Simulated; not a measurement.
# The self-interstitial O_i (8-fold void) in Li2O (Fm-3m) at charge +1, part 2 of 2

Aim: the structure, spin and electronic states of O_i (8-fold void) in Li2O (Fm-3m) with charge +1. The model is a cell of 81 host atoms with 1 O put in.

Plane-wave PAW DFT, PBEsol; relaxation and single points of a defect supercell at fixed charge in a uniform background.

So far: The structure; Relaxing the atoms, PBEsol.

### Step 3. Single point on the relaxed structure

Level of this step: plane-wave PAW DFT, PBEsol; single point of a charged defect supercell on the structure relaxed with PBEsol; PAW set soft_1.

The relaxed structure is kept and the sampling changed to a 2×2×2 shifted mesh. This run also reports how far each state near the gap is spread, and the spin density at the nuclei.

The sampling is now a 2×2×2 shifted mesh.

Input file qp1_M1.point/input.yaml:

```yaml
crystal:
  checkpoint: "../qp1_M1.relax.run"
  host: checkpoint
total_charge: 1
basis:
  ecutwfc: 420
  xc_grid: 2
hamiltonian:
  xc: pbesol
  pseudopotentials: { kind: paw, paw: { folder: soft_1 }, xc_functional: pbe }
kpoints:
  mp_grid: { grid: [2, 2, 2], shift: [0.5, 0.5, 0.5] }
magnetization:
  spin_polarized: true
  initial_magnetization: 1
  spin_locking: { lock_magnetization: hard }
scf:
  occupations: { method: fermi_dirac, width: 0.01 }
  max_iter: 60
output:
  forces: true
  eigenvalues: true
  charged_corrections:
    epsilon: 2.94
    static_epsilon: 7.44
    defect_position: [0.166667, 0.833333, 0.833333]
  eigenstates: { localisation: true }
  populations: true
  efg: {}
checkpoint:
  read: "../qp1_M1.relax.run"
  write: "../qp1_M1.point.run"
  compress: false
  write_wavefunctions: false
  write_every: 100000
```

Launch:

```sh
$ dft run input.yaml --threads 4 --pin off --max-ram 7536MiB --backend cpu --events-out ev --progress --plain --runs-dir out
```

Numbers of over 12 decimals in the logs are rounded to 6 here.

What it wrote:

```text
[...]
crystal.checkpoint: the structure is that of <dir>, a `relax` run, at its step 6: its result, under pbesol at a charge of 1 e; 82 atoms read, 0 with a starting moment; crystal.structure_sha256 for this input is
[...]
Crystal: 82 atoms, lattice volume = 647.690 Å³
Basis set: ecut = 420 eV, 12627 PW (Γ), exchange–correlation on 144×144×144 points (8 copies of the dense FFT grid, shifted against one another)
Bands: 247, of which v1, the nominal top of the filled ones, is band 165 counted from 1 (164 counted from 0)
Symmetry: 1 space group operations
[...]
k-points: 4 of 8 (time reversal used)
[...]
Stability of the state it starts from, as read at its close in the collinear treatment: not read negative (Ritz values of 1 − χ₀K, real part plus size of imaginary part, from 1.1 to 1.3, by its mixing steps under no symmetry); [...]
Starting moments: Σ|m| = 1 μB on 82 of 82 sites; this step starts from the density that it was given
[...]
iter 1 solved again at ethr=2.01e-6 eV; its pass at ethr=3.10e-3 eV (dr2=6.60e-3 eV) is discarded
[...]
SCF iter  11: F=-26746.251519 eV  HF=-26746.251519 eV  |F-HF|=3.77e-9  |Δ(HF+E_count)|=   4.23e-9  Δρ=8.33e-7 (↑8.33e-7 ↓6.72e-7)  dr2=5.89e-9  dr2_m=2.06e-9  M=1.000 μB ∫|m|=2.630 μB  ethr=1.68e-11  ⟨swp⟩=3.0  Hψ=2935  notcnv=0
SCF 1 converged in 11 iterations: F = -26746.251519 eV  dr2 = 5.89e-9
[...]
SCF converged after 11 iterations
[...]
Magnetization: 1.0000 μB (165.0000 up, 164.0000 down)
Absolute magnetization: 2.6572 μB (∫|ρ↑−ρ↓|, with the PAW one-centre terms)
[...]
Per-site moments (μB) at R_I (Å): [(-0.000192422, 0.817536), (-0.000647671, 0.809259), (-0.249653, 0.806938), [... 79 left out ...]
Free energy (F): -26746.251519 eV
[...]
Internal energy: -26746.251519 eV  (E = F + TS)
E sigma→0 (E₀):  -26746.251519 eV
Fermi energy:    3.205040 (↑ 3.200739, ↓ 3.294139) eV
[...]
--- Forces (eV/Å), atoms counted from 1 ---
  atom   1  Li     0.00945961     0.00296964     0.01052662
  atom   2  Li    -0.01101250    -0.00618929    -0.01460051
  [... 5 atoms left out ...]
  atom   8  Li    -0.00602548    -0.00531249    -0.01370056
  atom   9  O     -0.01005141    -0.01566378     0.00352846
  [... 6 atoms left out ...]
  atom  16  Li     0.00508930     0.00477550     0.01336323
  [... 3 atoms left out ...]
  atom  20  Li    -0.00373007    -0.00407313    -0.01394848
  [... 1 atom left out ...]
  atom  22  Li     0.00309077     0.00237449     0.01452111
  [... 2 atoms left out ...]
  atom  25  Li     0.00808594     0.00843619     0.01648349
  atom  26  Li    -0.00788975    -0.00853499    -0.01559092
  [... 26 atoms left out ...]
  atom  53  Li     0.00441619    -0.01392651    -0.02177937
  [... 25 atoms left out ...]
  atom  79  Li    -0.00422914     0.01147774     0.02101765
  [... 2 atoms left out ...]
  atom  82  O      0.00006894     0.00190003    -0.00051987
  max |Σ_I F_I| component: 3.88e-5 eV/Å
--- PAW observables at the nuclei: V_zz in 10²¹ V/m², potentials from the cell's mean, atoms counted from 1 ---
  [... 14 lines on atoms farther from the defect left out ...]
  atom   8  Li V_zz =    -0.165217   η = 0.0292   by run symmetry: allowed
            electrostatic potential = -166.666696 V   contact ρ = 93.186065 e/Å³   contact ρ_s (e/Å³): all electrons -0.014719, valence -0.014495
  atom   9  O  V_zz =    +5.805728   η = 0.0036   by run symmetry: allowed
[...]
atom  16  Li V_zz =    -0.164741   η = 0.0305   by run symmetry: allowed
[...]
atom  20  Li V_zz =    -0.163744   η = 0.0226   by run symmetry: allowed
[...]
atom  22  Li V_zz =    -0.164166   η = 0.0213   by run symmetry: allowed
[...]
atom  25  Li V_zz =    -0.163361   η = 0.0433   by run symmetry: allowed
[...]
atom  26  Li V_zz =    -0.163681   η = 0.0448   by run symmetry: allowed
[...]
atom  53  Li V_zz =    -0.163236   η = 0.0481   by run symmetry: allowed
[...]
atom  79  Li V_zz =    -0.163506   η = 0.0469   by run symmetry: allowed
[...]
atom  82  O  V_zz =    -1.777599   η = 0.0619   by run symmetry: allowed
[...]
--- Charged-cell corrections in eV (Makov–Payne, q = +1.000 e, ε = 2.940 of the electrons, 7.440 with the ions) ---
[...]
E_corr1          = +0.817507  (monopole, q²α_M/2εL)
  F Makov-Payne    = n/a  (the rows are of the electrons' constant alone; dft place-levels tells what screens the charge)
[...]
--- Band table (eV; the first three rows and the last of 8) ---
[...]
[... further k-points left out ...]
--- Löwdin populations: 82 sites ---
  site symbol       q [e]    m [muB]
     0     Li      2.2801    -0.0003
     1     Li      2.2771     0.0009
  [... 5 atoms left out ...]
     7     Li      2.2701    -0.0023
     8      O      7.1145     0.2856
  [... 6 atoms left out ...]
    15     Li      2.2701    -0.0023
  [... 3 atoms left out ...]
    19     Li      2.2702    -0.0023
  [... 1 atom left out ...]
    21     Li      2.2702    -0.0023
  [... 2 atoms left out ...]
    24     Li      2.2703    -0.0023
    25     Li      2.2703    -0.0023
  [... 26 atoms left out ...]
    52     Li      2.2701    -0.0023
  [... 25 atoms left out ...]
    78     Li      2.2701    -0.0023
  [... 2 atoms left out ...]
    81      O      6.6788     0.4382
  spilling = 0.012597 (of n_electrons = 329.000000)
```

Elapsed: 2.1 min, on 4 threads of Arm Neoverse V2, shared host; peak memory 3.4 GiB; 8 min of CPU time.

In the SCF lines HF is the Harris–Foulkes energy and dr2 the Hartree energy of the density residual, in eV; the loop may stop once dr2 is under the threshold and the program's other checks hold. Hψ counts applications of the Hamiltonian.

Under PBEsol at a 2×2×2 shifted mesh the largest force component on this structure is 0.02 eV/Å.

From eigenstates.tsv, first k-point; energies on the run's zero. The participation number counts the atoms that a state is spread over, of 82; bands count from 0.

```
spin  band  energy (eV)  occupation  participation  largest share on  share
down   158        2.781        1.00           29.0               O60   0.07
down   159        2.784        1.00           29.5               O66   0.06
down   160        2.806        1.00           26.5               O69   0.08
down   161        2.861        1.00           12.9               O82   0.18
down   162        2.990        1.00           27.3               O69   0.07
down   163        2.997        1.00           28.0               O69   0.07
down   164        3.591        0.00            5.8               O82   0.34
down   165        3.640        0.00            6.1               O82   0.33
down   166        8.669        0.00           73.0              Li67   0.02
down   167        8.703        0.00           75.2               Li1   0.02
down   168        8.713        0.00           75.8               Li8   0.02
  up   159        2.760        1.00           30.5               O33   0.06
  up   160        2.772        1.00           29.0               O66   0.06
  up   161        2.816        1.00           20.6               O82   0.13
  up   162        2.826        1.00           30.3               O69   0.07
  up   163        2.980        1.00           26.5               O69   0.07
  up   164        2.996        1.00           28.6               O69   0.06
  up   165        3.407        0.00            4.9               O82   0.28
  up   166        8.668        0.00           73.4              Li67   0.02
  up   167        8.696        0.00           75.8              Li16   0.02
  up   168        8.711        0.00           75.8              Li53   0.02
  up   169        8.854        0.00           75.5              Li67   0.02
```

Under PBEsol at the first k-point of a 2×2×2 shifted mesh, the highest filled state is spin down, spread over 28 of 82 atoms, and the lowest empty one, 0.41 eV above it, is spin up, spread over 5 of 82 atoms.

Löwdin populations of the atoms near the centre, and their excess over far atoms of the same element, which can also hold differences between inequivalent host sites (the log counts sites from 0):

```
atom  distance from the centre (Å)  electrons  excess
 O82                          0.00      6.679  -0.585
Li26                          1.99      2.270  -0.010
 Li8                          1.99      2.270  -0.010
Li22                          1.99      2.270  -0.010
Li25                          1.99      2.270  -0.010
Li20                          2.00      2.270  -0.010
Li79                          2.00      2.270  -0.010
Li16                          2.00      2.270  -0.010
```

The largest moments in the atoms' spheres: O82 0.40, O54 -0.25, O3 -0.25, O36 0.24, O9 0.24, O48 0.24 μB.

### Step 4. One more run at this charge

The first relaxation is repeated from undisplaced atoms, with a change in its input.

Input file qp1_M1.try0/input.yaml:

```yaml
crystal:
  lattice:
    - [0.0, 6.86718926, 6.86718926]
    - [6.86718926, 0.0, 6.86718926]
    - [6.86718926, 6.86718926, 0.0]
  atoms:
    - { symbol: Li, position: [0.25, 0.25, 0.25] }
    - { symbol: Li, position: [0.08333333, 0.08333333, 0.08333333] }
[... 5 atom lines left out ...]
    - { symbol: Li, position: [0.08333333, 0.08333333, 0.75] }
[... 7 atom lines left out ...]
    - { symbol: Li, position: [0.25, 0.58333333, 0.91666667] }
[... 3 atom lines left out ...]
    - { symbol: Li, position: [0.08333333, 0.75, 0.08333333] }
[... 1 atom line left out ...]
    - { symbol: Li, position: [0.25, 0.91666667, 0.58333333] }
[... 2 atom lines left out ...]
    - { symbol: Li, position: [0.25, 0.91666667, 0.91666667] }
    - { symbol: Li, position: [0.08333333, 0.75, 0.75] }
[... 9 atom lines left out ...]
    - { symbol: O, position: [0.33333333, 0.0, 0.66666667] }
[... 11 atom lines left out ...]
    - { symbol: O, position: [0.33333333, 0.66666667, 0.0] }
[... 4 atom lines left out ...]
    - { symbol: Li, position: [0.41666667, 0.75, 0.75] }
    - { symbol: O, position: [0.33333333, 0.66666667, 0.66666667] }
[... 24 atom lines left out ...]
    - { symbol: Li, position: [0.91666667, 0.91666667, 0.91666667] }
[... 2 atom lines left out ...]
    - { symbol: O, position: [0.166667, 0.833333, 0.833333] }
  host:
    repeats: [3, 3, 3]
    atoms:
      - { symbol: Li, position: [0.75, 0.75, 0.75] }
      - { symbol: Li, position: [0.25, 0.25, 0.25] }
      - { symbol: O, position: [0.0, 0.0, 0.0] }
total_charge: 1
basis:
  ecutwfc: 420
  xc_grid: 2
hamiltonian:
  xc: pbesol
  pseudopotentials: { kind: paw, paw: { folder: soft_1 }, xc_functional: pbe }
kpoints:
  mp_grid: { grid: [1, 1, 1], shift: [0.25, 0.25, 0.25] }
magnetization:
  spin_polarized: true
  initial_magnetization: 1
  spin_locking: { lock_magnetization: hard }
scf:
  occupations: { method: fermi_dirac, width: 0.01 }
  max_iter: 60
output:
  forces: true
  charged_corrections:
    epsilon: 2.94
    static_epsilon: 7.44
    defect_position: [0.166667, 0.833333, 0.833333]
relax:
  f_tol: 0.02
  max_steps: 40
  escape_saddle: false
```

What it wrote:

```text
[...]
Warning: the atoms were moved onto the symmetric positions of the space group found under crystal.symmetry.tolerance 1.0e-5 (fractional; [...]
[...]
Crystal: 82 atoms, lattice volume = 647.690 Å³
Basis set: ecut = 420 eV, 12627 PW (Γ), exchange–correlation on 144×144×144 points (8 copies of the dense FFT grid, shifted against one another)
Bands: 247, of which v1, the nominal top of the filled ones, is band 165 counted from 1 (164 counted from 0)
Symmetry: 12 space group operations
k-points: 1
[...]
Starting moments: Σ|m| = 1 μB on 82 of 82 sites
[...]
SCF iter   1: F=—  HF=-26746.772427 eV  |F-HF|=—  |Δ(HF+E_count)|=         —  Δρ=3.81e-2 (↑2.67e-2 ↓3.81e-2)  dr2=2.92e1  dr2_m=4.07e-1  M=1.000 μB ∫|m|=1.014 μB  β_m=0.30  ethr=3.10e-3  ⟨swp⟩=5.0  Hψ=1926  notcnv=0  defer=96
[...]
SCF iter  11: F=-26745.238842 eV  HF=-26745.238843 eV  |F-HF|=1.19e-6  |Δ(HF+E_count)|=   1.52e-6  Δρ=8.74e-6 (↑8.74e-6 ↓7.64e-6)  dr2=1.54e-6  dr2_m=1.88e-8  M=1.000 μB ∫|m|=1.518 μB  ethr=2.62e-9  ⟨swp⟩=3.0  Hψ=1024  notcnv=0
SCF 1 converged in 11 iterations: F = -26745.238842 eV  dr2 = 1.54e-6
[...]
relax step   1: F+E_penalty+E_count = -26745.23884186 eV  Δ(F+E_penalty+E_count) = +0.000e0 eV  max|allowed force component| = 8.447e-1 eV/Å  Δτ_max = 0.0000 Å  (11 SCF iters, dr2 threshold 1.00e-5 eV, accepted)
[...]
relax step   2: F+E_penalty+E_count = -26745.49490575 eV  Δ(F+E_penalty+E_count) = -2.561e-1 eV  max|allowed force component| = 4.976e-1 eV/Å  Δτ_max = 0.0412 Å  (6 SCF iters, dr2 threshold 4.46e-5 eV, accepted)
[...]
relax step   4: F+E_penalty+E_count = -26745.61301870 eV  Δ(F+E_penalty+E_count) = -3.555e-3 eV  max|allowed force component| = 1.651e-2 eV/Å  Δτ_max = 0.0105 Å  (11 SCF iters, accepted)
NSCF: frozen V_eff on 1 k-points
[...]
SCF converged after 11 iterations
[...]
Magnetization: 1.0000 μB (165.0000 up, 164.0000 down)
Absolute magnetization: 1.5299 μB (∫|ρ↑−ρ↓|, with the PAW one-centre terms)
[...]
Per-site moments (μB) at R_I (Å): [(-3.7535655082163975e-5, 0.818237), (0.000887958, 0.807944), (0.082159, 0.807184), [... 79 left out ...]
Free energy (F): -26745.613019 eV
[...]
Internal energy: -26745.608916 eV  (E = F + TS)
E sigma→0 (E₀):  -26745.610968 eV
Entropy (-TS):   -0.004102 eV (-0.050 meV/atom)
Fermi energy:    3.072839 (↑ 3.061844, ↓ 3.248068) eV
[...]
--- Forces (eV/Å), atoms counted from 1 ---
  atom   1  Li     0.01301515     0.00158277     0.00158277
  atom   2  Li     0.00230968     0.00329055     0.00329055
  [... 5 atoms left out ...]
  atom   8  Li    -0.01651497     0.01199778    -0.01651497
  [... 7 atoms left out ...]
  atom  16  Li     0.01651497    -0.01199778     0.01651497
  [... 3 atoms left out ...]
  atom  20  Li    -0.01651497    -0.01651497     0.01199778
  [... 1 atom left out ...]
  atom  22  Li     0.01651497     0.01651497    -0.01199778
  [... 2 atoms left out ...]
  atom  25  Li    -0.01236242    -0.01236242    -0.01236242
  atom  26  Li     0.01236242     0.01236242     0.01236242
  [... 26 atoms left out ...]
  atom  53  Li     0.01199778    -0.01651497    -0.01651497
  atom  54  O      0.00977833     0.00160133     0.00160133
  [... 24 atoms left out ...]
  atom  79  Li    -0.01199778     0.01651497     0.01651497
  [... 2 atoms left out ...]
  atom  82  O     -0.00000000    -0.00000000     0.00000000
  max |Σ_I F_I| component: 1.21e-17 eV/Å
--- Charged-cell corrections in eV (Makov–Payne, q = +1.000 e, ε = 7.440) ---
[...]
E_corr1          = +0.323047  (monopole, q²α_M/2εL)
[...]
--- Band table (eV) ---
[...]
--- Relaxed structure (4 steps of the walk, 4 accepted, 0 SCFs on fresh bases) ---
  F+E_penalty+E_count = -26745.61301870 eV   max|allowed force component| = 1.651e-2 eV/Å
  atoms:
    - { symbol: Li, position: [0.249867, 0.250141, 0.250141] }
    - { symbol: Li, position: [0.083712, 0.085563, 0.085563] }
    [... 5 atoms left out ...]
    - { symbol: Li, position: [0.082737, 0.085860, 0.749404] }
    [... 7 atoms left out ...]
    - { symbol: Li, position: [0.250596, 0.580807, 0.917263] }
    [... 3 atoms left out ...]
    - { symbol: Li, position: [0.082737, 0.749404, 0.085860] }
    [... 1 atom left out ...]
    - { symbol: Li, position: [0.250596, 0.917263, 0.580807] }
    [... 2 atoms left out ...]
    - { symbol: Li, position: [0.250717, 0.917384, 0.917384] }
    - { symbol: Li, position: [0.082616, 0.749283, 0.749283] }
    [... 26 atoms left out ...]
    - { symbol: Li, position: [0.419193, 0.749404, 0.749404] }
    - { symbol: O, position: [0.340883, 0.658884, 0.658884] }
    [... 24 atoms left out ...]
    - { symbol: Li, position: [0.914140, 0.917263, 0.917263] }
    [... 2 atoms left out ...]
    - { symbol: O, position: [0.166667, 0.833333, 0.833333] }
```

Elapsed: 43 s, on 4 threads; peak memory 2 GiB; 2.8 min of CPU time.

The change under test: symmetric start. Keys that steer the run, such as step limits, occupations and the start, can differ too, as the input shows.

Step by step:

```
step  energy less that of the first step (eV)  largest force component (eV/Å)
   1                                   0.0000                          0.8447
   2                                  -0.2561                          0.4976
   3                                  -0.3706                          0.0735
   4                                  -0.3742                          0.0165
```

Forces are held to the 12 operations that the run works with; a distortion that breaks them can't arise in this run.

The atoms that moved most (Å):

```
atom      dx      dy      dz  length
 O48   0.002   0.107   0.002   0.107
 O36   0.002   0.002   0.107   0.107
  O9  -0.002  -0.107  -0.002   0.107
 O54  -0.107  -0.002  -0.002   0.107
 O21  -0.002  -0.002  -0.107   0.107
  O3   0.107   0.002   0.002   0.107
Li13  -0.031  -0.018  -0.018   0.040
Li47   0.018   0.031   0.018   0.040
```

With the change (symmetric start) the relaxation ends 0.300 eV above the first.

From the caveats of place-levels on the PBEsol run of this state at a 2×2×2 shifted mesh, each cut to its opening words:

- charge +1 (1 μB): it parts from the run at its places by a charge that spreads by about 1.5 Å along one vector (1.4 Å or more is wide), by the spins about the atoms, where the [...]
- charge +1 (1 μB): its displacements don't fall off away from the defect: farther atoms stand 0.014 Å off the host's places

The relaxation ends 4.6 meV an atom lower, with a largest force component of 0.017 eV/Å.

### Step 5. Outcome

* charge: +1
* total moment: 1.00 μB, locked in the input
* energy gained in the first finished relaxation of this state as set up: 0.97 eV, from the start as set up
* largest displacement from the places given at the start: 0.12 Å
* neighbours of O82: Li 1.99, Li 1.99, Li 2.00, Li 2.00, Li 2.00, Li 2.00, Li 2.00, Li 2.00 Å
* highest filled state at the first k-point: spin down, spread over 28 of 82 atoms
* lowest empty state at the first k-point: 0.41 eV above it, spin up, spread over 5 of 82 atoms
* largest moment in an atom's sphere: 0.40 μB on O82

At charge +1 the cell relaxes by 0.97 eV from its start (a figure that depends in part on that start) in its first finished relaxation; after the last one (PBEsol) atoms stand up to 0.12 Å from the places given at the start; at the first k-point the highest filled state is spread over 28 of 82 atoms and the lowest empty one lies 0.41 eV above it. place-levels (PBEsol) holds charge +1 at 1 μB, and puts (+1/0) at 0.08 eV above the valence top, with a gap of 4.88 eV. The energy fell by 0.972 eV from the randomly displaced start; against the sites as typed, O54 ends farthest off, by 0.12 Å, once the mean shift is taken out. Against a neutral run at the same places, place-levels reads the difference in charge as wide (1.46 Å where it is widest against the cell, wide from 1.37 Å); the carrier so read can be that of either run. With the change (symmetric start) the relaxation ends 0.300 eV above the first. Limits: PBEsol makes the gap too small and tends to spread out bound carriers.

[Logs are printed without paths, hosts, clocks, repeated set-up lines and the standing remarks that a program may print on its own settings, such as how far it seeks lower states.]

[Hosts, paths, dates, database ids (printed as entryN), source tags and the programs' standing remarks are cut or masked in the printed files.]

[A defect's name tells the site on which it was built; relaxed atoms can leave that site.]

[For some hosts the program warned that the k-mesh of the response run may be too coarse for force constants and the static dielectric constant; such warnings are not shown here.]
